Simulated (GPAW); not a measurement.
Records of electronic-structure calculations.

### CoSi2: optical spectrum from first principles

The structure is cubic, space group Fm-3m (No. 225). Conventional cell: a = 5.356 Å, b = 5.356 Å, c = 5.356 Å, α = 90.00°, β = 90.00°, γ = 90.00°. Co has 8 Si at 2.32 Å nearest. Nearest to Si lie 4 Co at 2.32 Å. Farther neighbours are not listed.

| Item | Value |
| --- | --- |
| method | DFT, PBE, plane-wave PAW (GPAW data sets), scalar-relativistic, RPA, optical limit (and 2 further levels or steps) |
| program | GPAW 26.7.0 |
| settings of one run | response mesh 16×16×16, line width 0.1 eV, carrier damping 0.03 eV, local field cutoff 30 eV, cutoff 500 eV, RPA kernel, collinear spin, starting moments 2 0 0 μB |
| cost | 3 runs, 9.4 min in all on 1 thread of Arm Neoverse V1, shared host (the runs of this entry) |
| notes | The database entry behind the starting cell differs from later determinations by our own check (0.1 to 0.3 % short, probably kX units). In this version of GPAW the matrix elements of the optical limit are incomplete, which can lower ε − 1 by up to a tenth where first-row anions or d states rule, and shift it by more in d metals. GPAW’s carrier term has the form −ωp²/(ω + i·rate)², which damps like twice the rate and fails at low energy, so the curves leave the lowest energies out. The carriers’ damping of 0.03 eV is typed, not computed; it shapes the response at the lowest energies. The magnetic state comes from one start and need not be the lowest. |
| main peak of the optical conductivity above 1 eV, first axis | 6.01 eV |
| centre of weight of the strongest loss peak in the window, first axis | 20.3 eV |

At this level (PBE, RPA) CoSi2 is a metal; it reflects 31 % at 550 nm. In reflection the computed colour is faintly blue: x = 0.285, y = 0.295, luminous reflectivity 32 %.

[Hosts, paths, dates, database ids (printed as entryN), source tags and the programs' standing remarks are cut or masked in the printed files.]
